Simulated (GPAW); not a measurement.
# Angle-resolved view of monolayer T-TaS2, strain -1 %, part 2 of 3

Wanted: the bands by layer, the work function or ionisation potential, and valence spectra of monolayer T-TaS2, strain -1 %. The plain 1×1 cell leaves out the charge-density wave that the real sheet forms. Spin–orbit coupling is left out of the bands unless a step names it.

GPAW 26.7.0; DFT, PBEsol, PAW datasets of GPAW, plane waves, scalar-relativistic.

So far, work function, upper face (eV): step 2 (relaxing the atoms) 4.94.

## 3. Layer-resolved bands, DOS and potential

The main run: bands along the zone's path, the DOS and the planar potential.

The input, run.py:

```python
import json
import numpy as np
from ase import Atoms
from ase.parallel import paropen
from gpaw import GPAW, PW, FermiDirac, Mixer, MixerDif, setup_paths

setup_paths.insert(0, '.')
atoms = Atoms(['S', 'Ta', 'S'],
              cell=[[3.3165, 0.0, 0.0], [-1.65825, 2.872173, 0.0], [0.0, 0.0, 17.93]],
              scaled_positions=[[0.333333, 0.666667, 0.585646], [0.0, -0.0, 0.5], [0.666667, 0.333333, 0.414354]],
              pbc=(True, True, True),
              magmoms=[0.0, -0.6, 0.0])
params = dict(mode=PW(420),
              xc='PBEsol',
              kpts={'size': (12, 12, 1), 'gamma': True},
              occupations=FermiDirac(0.02),
              nbands=-8,
              maxiter=200,
              txt='gs.txt',
              mixer=MixerDif(0.05, 8, 80))
atoms.calc = calc = GPAW(**params)
atoms.get_potential_energy()
ef = calc.get_fermi_level()
nk, ns = len(calc.get_ibz_k_points()), calc.get_number_of_spins()
out = dict(free=atoms.get_potential_energy(force_consistent=True), ef=ef, nel=calc.get_number_of_electrons(), cell=atoms.cell[:], frac=atoms.get_scaled_positions(wrap=False),
           eig=[[calc.get_eigenvalues(k, s) for k in range(nk)] for s in range(ns)], forces=atoms.get_forces(apply_constraint=False), moments=atoms.get_magnetic_moments())
out['v'] = calc.get_electrostatic_potential().mean(axis=(0, 1))
out['site_potential'] = calc.get_atomic_electrostatic_potentials()
dos = calc.dos(shift_fermi_level=False)
e = ef + np.arange(-30, 12, 0.05)
out['e'], out['dos'] = e - ef, dos.raw_dos(e, width=0.12)
kpts = [[0.333333, 0.333333, 0.0], [0.316667, 0.316667, 0.0], [0.3, 0.3, 0.0], [0.283333, 0.283333, 0.0], ..., [0.35, 0.3, 0.0]]  # list cut here
bands = calc.fixed_density(kpts=kpts, symmetry='off', txt='bands.txt', convergence={'bands': -2})
out['band_e'] = [[bands.get_eigenvalues(k, s) for k in range(len(kpts))] for s in range(ns)]
bands.write('bands.gpw', mode='all')
with paropen('out.json', 'w') as f:
    json.dump(out, f, default=lambda a: a.tolist())
```

On the command line:

```bash
$ gpaw-setup -f PBEsol S > setup.log
$ gpaw-setup -f PBEsol Ta > setup.log
$ OMP_NUM_THREADS=1 mpirun -n 4 gpaw python run.py > run.log
```

Numbers of over 12 decimals in the logs are rounded to 6 here.

What it wrote:

```text
__  _  _
 | _ |_)|_||  |
 |__||  | ||/\| - 26.7.0

units:  Angstrom and eV
cores:  4
OpenMP: True

Versions:

Paths:

Git-hashes:

OMP_NUM_THREADS: 1

Environment variables:
  GPAW_CPUPY:          False
  GPAW_DEBUG:          False
  GPAW_MPI_BACKEND:    cgpaw
  GPAW_MPI_OPTIONS:    None
  GPAW_NO_C_EXTENSION: False
  GPAW_NO_GPU_MPI:     False
  GPAW_TRACE:          False
  GPAW_USE_GPUS:       False

Input parameters:
  mode=PW(ecut=420.0),
  kpts=MonkhorstPack(size=(12, 12, 1), gamma=True),
  maxiter=200,
  mixer=Pulay(name='pulay', nmaxold=8, beta=0.05, weight=80, sigma=0.015, g_ss=None),
  nbands=-8,
  occupations=Occupations(name='fermi-dirac', width=0.02, fixmagmom=False),
  xc=XC(name='PBEsol')

Diagonalizing LCAO Hamiltonian
Converting LCAO to pw mode

         S

       Ta
            S

Atoms  # Å, Bohr magnetons
|   | symbol |         x |        y |         z |    initial magnetic moments |
|---|--------|-----------|----------|-----------|-----------------------------|
| 0 |      S | -0.000002 | 1.914783 | 10.500633 | ( 0.0000,  0.0000,  0.0000) |
| 1 |     Ta |  0.000000 | 0.000000 |  8.965000 | ( 0.0000,  0.0000, -0.6000) |
| 2 |      S |  1.658252 | 0.957390 |  7.429367 | ( 0.0000,  0.0000,  0.0000) |

Unit cell  # Å
| periodic |         x |        y |         z |   lengths |     angles |
|----------|-----------|----------|-----------|-----------|------------|
|      yes |  3.316500 | 0.000000 |  0.000000 |  3.316500 |  90.000000 |
|      yes | -1.658250 | 2.872173 |  0.000000 |  3.316500 |  90.000000 |
|      yes |  0.000000 | 0.000000 | 17.930000 | 17.930000 | 120.000002 |

Number of symmetries: 2
Symmetry operations  # r_c * U_cc + t_c -> r_c
|   | kind |            matrix            |
|---|------|------------------------------|
| 0 |  E   |  1, 0, 0,  0, 1, 0,  0, 0, 1 |
| 1 |  i   | -1, 0, 0,  0,-1, 0,  0, 0,-1 |

BZ-sampling:
  Number of BZ points: 144
  Number of IBZ points: 74

  Monkhorst-Pack size: [12, 12, 1]
  Monkhorst-Pack shift: [0.041667, 0.041667, 0.0]

K-points  # in reciprocal-cell coordinates
|     |                                coordinates |     weight |
|-----|--------------------------------------------|------------|
|   0 | ( -0.00000000,  -0.00000000,   0.00000000) | 0.00694444 |
|   1 | ( -0.00000000,   0.08333333,   0.00000000) | 0.01388889 |
|   2 | ( -0.00000000,   0.16666667,   0.00000000) | 0.01388889 |
|   3 | ( -0.00000000,   0.25000000,   0.00000000) | 0.01388889 |
|   4 | ( -0.00000000,   0.33333333,   0.00000000) | 0.01388889 |
|   5 | ( -0.00000000,   0.41666667,   0.00000000) | 0.01388889 |
|   6 | ( -0.00000000,   0.50000000,   0.00000000) | 0.00694444 |
|   7 | (  0.08333333,  -0.41666667,   0.00000000) | 0.01388889 |
|   8 | (  0.08333333,  -0.33333333,   0.00000000) | 0.01388889 |
|   9 | (  0.08333333,  -0.25000000,   0.00000000) | 0.01388889 |
| ... |                                            |            |
|  73 | (  0.50000000,   0.50000000,   0.00000000) | 0.00694444 |

Plane wave coefficients: 3391
Cutoff: 420.0 eV

Spin-components: 2 (collinear spins)
Bands:           21
Projectors:      16
Spin-degeneracy: 1
Datatype:        complex128

  Storage: CPU
  Wave functions: 167_036_352 bytes (41_759_088 per core)
  Projectors: 91_472_288 bytes (22_868_072 per core)

Parallelization:
  kpt:    4
  domain: 1
  band:   1

Density:
  Valence electrons: 25.0
  Components: 2
  Grid points: [16 16 90]
  Charge: 0.0  # |e|

Potential:
  Grid points: [16 16 90]

species:
  S:
    name:    Sulfur
    Z:       16.0
    valence: 6
    core:    10
    charge:  0.0  # [|e|]
    compensation charges:
      type: gauss
      rc: 0.24  # [Å]
      lmax: 2
    cutoffs:
      filter: 1.77  # [Å]
      core: 1.66  # [Å]
    projectors
    | kind |    occ | energy [eV] | rcut [Å] |
    |------|--------|-------------|----------|
    |   3s |  2.000 |     -17.192 |    0.974 |
    |   3p |  4.000 |      -6.978 |    0.979 |
    |    s |        |      10.020 |    0.974 |
    |    p |        |      20.234 |    0.979 |
    |    d |        |       0.000 |    0.900 |

    Using partial waves for S as LCAO basis

  Ta:
    name:    Tantalum
    Z:       73.0
    valence: 13
    core:    60
    charge:  0.0  # [|e|]
    compensation charges:
      type: gauss
      rc: 0.42  # [Å]
      lmax: 2
    cutoffs:
      filter: 2.36  # [Å]
      core: 3.45  # [Å]
    projectors
    | kind |    occ | energy [eV] | rcut [Å] |
    |------|--------|-------------|----------|
    |   5s |  2.000 |     -72.818 |    1.365 |
    |   6s |  2.000 |      -5.457 |    1.365 |
    |   5p |  6.000 |     -39.444 |    1.349 |
    |   6p |  0.000 |      -1.369 |    1.349 |
    |   5d |  3.000 |      -3.632 |    1.307 |
    |    d |        |      23.579 |    1.307 |

    Using partial waves for Ta as LCAO basis

Reference energy: -445726.538969  # eV

eigensolver:
  PPCG
  Converge bands: occupied
  niter=2

density mixing:
  Pulay-Mixer
  Linear mixing parameters: 0.05
  Old densities: 8
  Fourier metric: weight=80, sigma=0.015

occupation numbers:
  Fermi-Dirac:
    width: 0.0200  # eV

poisson solver:
  ecut: 3360.0  # eV

xc functional:
  name: PBEsol with 2 nearest neighbor stencil

Initialization done in: 1.822 s

convergence criteria:
- Maximum [total energy] change in last 3 cyles: 0.0005 eV / valence electron
- Maximum integral of absolute [dens]ity change: 0.0001 electrons / valence electron
- Maximum integral of absolute [eigenst]ate change: 4e-08 eV^2 / valence electron
maximum number of iterations: 200

SCF iterations
|iter     |     time |      energy | eigst |  dens |  magmom |
|---------|----------|-------------|-------|-------|---------|
|iter:   1|       0s |  -22.962919 | +0.24 |       |  -0.5989|
|iter:   2|       3s |  -22.900675 | -1.19 | -1.04 |  -0.5793|
|iter:   3|       7s |  -22.556056 | -1.53 | -1.08 |  -0.4734|
|iter:   4|      10s |  -22.526831 | -2.56 | -1.30 |  -0.4377|
|iter:   5|      13s |  -22.504041 | -2.02 | -1.37 |  -0.3007|
|iter:   6|      17s |  -22.509380 | -2.68 | -1.62 |  -0.1734|
|iter:   7|      20s |  -22.505925c| -3.03 | -1.93 |  -0.1316|
|iter:   8|      23s |  -22.505838c| -4.45 | -2.29 |  -0.1279|
|iter:   9|      27s |  -22.506692c| -4.02 | -2.32 |  -0.0762|
|iter:  10|      30s |  -22.506679c| -4.75 | -2.62 |  -0.0761|
|iter:  11|      34s |  -22.506967c| -5.10 | -2.67 |  -0.0494|
|iter:  12|      37s |  -22.507093c| -5.35 | -2.94 |  -0.0300|
|iter:  13|      41s |  -22.507154c| -5.27 | -3.12 |  -0.0099|
|iter:  14|      44s |  -22.507159c| -6.09 | -3.50 |  -0.0049|
|iter:  15|      48s |  -22.507159c| -7.22 | -3.80 |  -0.0055|
|iter:  16|      51s |  -22.507160c| -7.18 | -3.81 |  -0.0034|
|iter:  17|      54s |  -22.507161c| -7.20 | -3.88 |  -0.0026|
|iter:  18|      58s |  -22.507161c| -7.32 | -4.29c|  -0.0006|
|iter:  19|      60s |  -22.507161c| -7.98c| -4.49c|  -0.0005|

Converged in 19 steps
SCF loop duration: 63.252 s (3.329 s/step)
Energy contributions relative to reference atoms: (reference = -445726.538969)

Energy contributions:
  Kinetic:          20.446663
  Coulomb:         -22.261202
  Zero:             -0.165440
  External:          0.000000
  Xc:              -20.525947
  Entropy:          -0.002471
  Spinorbit:         0.000000
  ----------------------------
  Free energy:     -22.508397
  Extrapolated:    -22.507161

dipole moment: (-5.962584, -10.327498, -0.000009)  # |e|*Ang

Total magnetic moment: (0.000000, 0.000000, -0.000456)

Local magnetic moments
|        x |        y |         z |
|----------|----------|-----------|
| 0.000000 | 0.000000 | -0.000146 |  # S    0
| 0.000000 | 0.000000 |  0.000018 |  # Ta   1
| 0.000000 | 0.000000 | -0.000146 |  # S    2

Fermi level: -0.722
Eigenvalues  # (at kpt = [-0.000, -0.000, 0.000])
| band index |      eig [eV] | occ [0-1] |      eig [eV] | occ [0-1] |
|------------|---------------|-----------|---------------|-----------|
|          0 |       -69.279 |     1.000 |       -69.279 |     1.000 |
|        ... |               |           |               |           |
|          4 |       -15.565 |     1.000 |       -15.565 |     1.000 |
|          5 |       -14.040 |     1.000 |       -14.040 |     1.000 |
|          6 |        -7.101 |     1.000 |        -7.101 |     1.000 |
|          7 |        -4.523 |     1.000 |        -4.523 |     1.000 |
|          8 |        -4.523 |     1.000 |        -4.523 |     1.000 |
|          9 |        -3.438 |     1.000 |        -3.438 |     1.000 |
|         10 |        -1.342 |     1.000 |        -1.342 |     1.000 |
|         11 |        -1.342 |     1.000 |        -1.342 |     1.000 |
|         12 |        -0.592 |     0.002 |        -0.592 |     0.002 |
|         13 |        -0.592 |     0.002 |        -0.592 |     0.002 |
|         14 |        -0.418 |     0.000 |        -0.419 |     0.000 |
|         15 |         3.378 |     0.000 |         3.378 |     0.000 |
|         16 |         3.378 |     0.000 |         3.378 |     0.000 |
|         17 |         3.762 |     0.000 |         3.762 |     0.000 |
|         18 |         4.056 |     0.000 |         4.056 |     0.000 |
|         19 |         4.712 |     0.000 |         4.712 |     0.000 |
|         20 |         4.850 |     0.000 |         4.849 |     0.000 |

No gap
No difference between direct/indirect transitions

Forces  # eV/Ang
|        x |        y |        z |
|----------|----------|----------|
|  0.00006 | -0.00003 |  0.05914 |  # S    0
|  0.00000 |  0.00000 |  0.00000 |  # Ta   1
| -0.00006 |  0.00003 | -0.05914 |  # S    2

Force computation time: 0.263  # s
```

The job ended after 1.7 min (4 MPI ranks of Arm Neoverse V1, shared host).

This step gave:

- free energy: -22.51 eV
- Fermi energy: -0.7220 eV
- work function, upper face: 5.064 eV
- work function, lower face: 5.064 eV
- DOS at the Fermi level: 1.596 states/eV/cell

A(k,E), total, spin up over k along the path and E. Zero: Fermi level.

Ten even steps from '_' (0.02 eV⁻¹) to '@' (4.18 eV⁻¹), each cell a mean:
```
::::________::::..::==**####==------==++..______..--::::--::
__..------::--==**==--..__..--------::________..____....____
____..--==--..__________________..________..--------..______
__::::____..::________________________..++++--------++==..__
==..__________::..________________::++**::____________--**++
##**==..________::::__________::**++..__________________..**
__..--++++==------==++::__..++++..____________________..::__
________..--------==++@@@@@@==::____________________::::____
______________________..--......--::..____________::..______
____________________..**++**::____..::----::....--..________
__________________::++..__..==--::______..::----____________
__________..----==++::______::==++**++----------::__________
______..--::__::====----::------....::--::......----..______
..::--::__..==++::______..______::______..::::::::====--::..
@@##==--++**::..------==++==----==++--------::::::::==++##@@
..::==##++....--....----::----..__..::..--========++++==....
__::--....----..--::__________::--::====....::==--::..::::__
%%++----==****++..________________----::----::....::----==%%
--------::______--::..________::--::..--::____________..----
__________________..::------::..________::--______..::::____
____________________________________________------::________
____________________________________________________________
```
Columns: k along the path (Å⁻¹) from 0 to 2.99; rows upwards: E (eV) from -7.7 to 4.35.

A(k,E), total, spin dn over k along the path and E. Zero: Fermi level.

Values in eV⁻¹, 12 rows by 16 columns, each cell a mean:
```
0.78 0.83 0.48 1.10 1.69 1.78 1.98 1.87 1.42 1.54 1.07 0.26 0.38 0.84 0.93 0.77
0.19 1.03 1.41 0.88 0.24 0.18 0.10 0.13 0.49 0.31 0.30 1.40 1.66 1.56 0.80 0.13
1.93 0.26 0.13 0.53 0.79 0.14 0.08 0.09 0.37 1.55 1.61 0.49 0.15 0.31 1.11 2.05
0.78 1.67 1.66 1.20 1.23 1.79 0.85 1.53 1.59 0.36 0.08 0.05 0.04 0.06 0.46 0.73
0.05 0.08 0.19 0.71 0.88 1.02 2.64 1.47 0.95 0.72 0.16 0.08 0.08 0.59 0.54 0.06
0.04 0.04 0.06 0.13 0.28 1.25 1.26 1.55 0.78 0.46 0.92 1.00 1.01 0.41 0.05 0.04
0.08 0.15 0.78 0.99 1.75 1.55 0.63 1.03 1.64 1.71 1.57 1.06 1.04 0.63 0.13 0.08
1.92 1.24 1.07 1.74 1.20 0.56 0.79 0.57 1.14 1.04 0.87 1.06 0.97 1.41 1.48 1.84
1.01 2.28 1.91 0.94 0.92 1.38 1.50 1.50 0.91 1.00 1.27 1.66 1.77 1.80 2.17 1.11
2.27 1.24 1.69 1.93 1.20 0.17 0.08 0.10 0.58 1.62 1.35 0.96 0.93 0.95 1.03 2.20
0.50 0.84 0.29 0.10 0.47 0.88 0.88 0.88 0.77 0.23 0.61 0.77 0.24 0.48 0.91 0.56
0.04 0.04 0.03 0.03 0.03 0.05 0.07 0.06 0.04 0.03 0.04 0.22 0.74 0.51 0.09 0.04
```
Columns: k along the path (Å⁻¹) from 0 to 2.99; rows upwards: E (eV) from -7.7 to 4.35.

A(k,E), top over k along the path and E. Zero: Fermi level.

Ten even steps from '0' (0.01 eV⁻¹) to '9' (2.76 eV⁻¹), each cell a mean:
```
120000221246874333341000132121
002222245431013323200000001100
000011000000000010000010000000
000000100000000000002100001100
200000011000000001330000000122
332100001200000143100000000002
001333223331014400000000000010
000001222235553100000000001100
000000000001310121000000011000
000000000016662000122100200000
000000000251014310000122000000
000001334520002456533333200000
000232024433233311242111331000
124201442000100020001222244331
974356212222322234222222224579
124741120122122101213443345411
022013312200000121341124321220
743345541000000002223321123347
233320002200000121121000000133
000000000022222100001200012200
000000000000000000000022220000
000000000000000000000000000000
```
Columns: k along the path (Å⁻¹) from 0 to 2.99; rows upwards: E (eV) from -7.7 to 4.35.

A(k,E), middle over k along the path and E. Zero: Fermi level.

Ten even steps from '_' (0.01 eV⁻¹) to '@' (3.41 eV⁻¹), each cell a mean:
```
::::________....__..::--==--::::::::::--..______..::....::::
____::::::..::------::______::::::::..________....__....____
____--****==..____________________________::++****++--______
__----....::--..______________________..##%%********%%**..__
++::________..--..________________::**##--__________..==%%**
@@##==..________::::__________..++++..__________________::%%
__..==**++==--------==..__..====..____________________..::__
________..----------==%%@@%%==::____________________..::____
________________________....__..::::______________....______
______________________......________::::::..____::__________
____________________..______....__________..::::____________
________________....__________....::......__________________
______________..................______..________....________
____..______::::..______________..________................__
====--::::::..__::::--==++==--::::::::................::--==
__....----____..__..----::----..________::::::::::----::____
____..____::::..::::__________::::..::::..__........__....__
--::::::--==++++..________________::--......________....::--
..........______--::..________::--::..::..______________....
__________________..::------::..________....________....____
____________________________________________........________
____________________________________________________________
```
Columns: k along the path (Å⁻¹) from 0 to 2.99; rows upwards: E (eV) from -7.7 to 4.35.

(Continued in part 3 of 3.)

[Logs are printed without paths, hosts, clocks, repeated set-up lines and the standing remarks that a program may print on its own settings, such as how far it seeks lower states.]

[Hosts, paths, dates, database ids (printed as entryN), source tags and the programs' standing remarks are cut or masked in the printed files.]

[Maps of the electrostatic potential energy from the unnamed code leave out the sawtooth potential of an applied field or a dipole correction, so their vacuum need not be flat; work functions include it.]
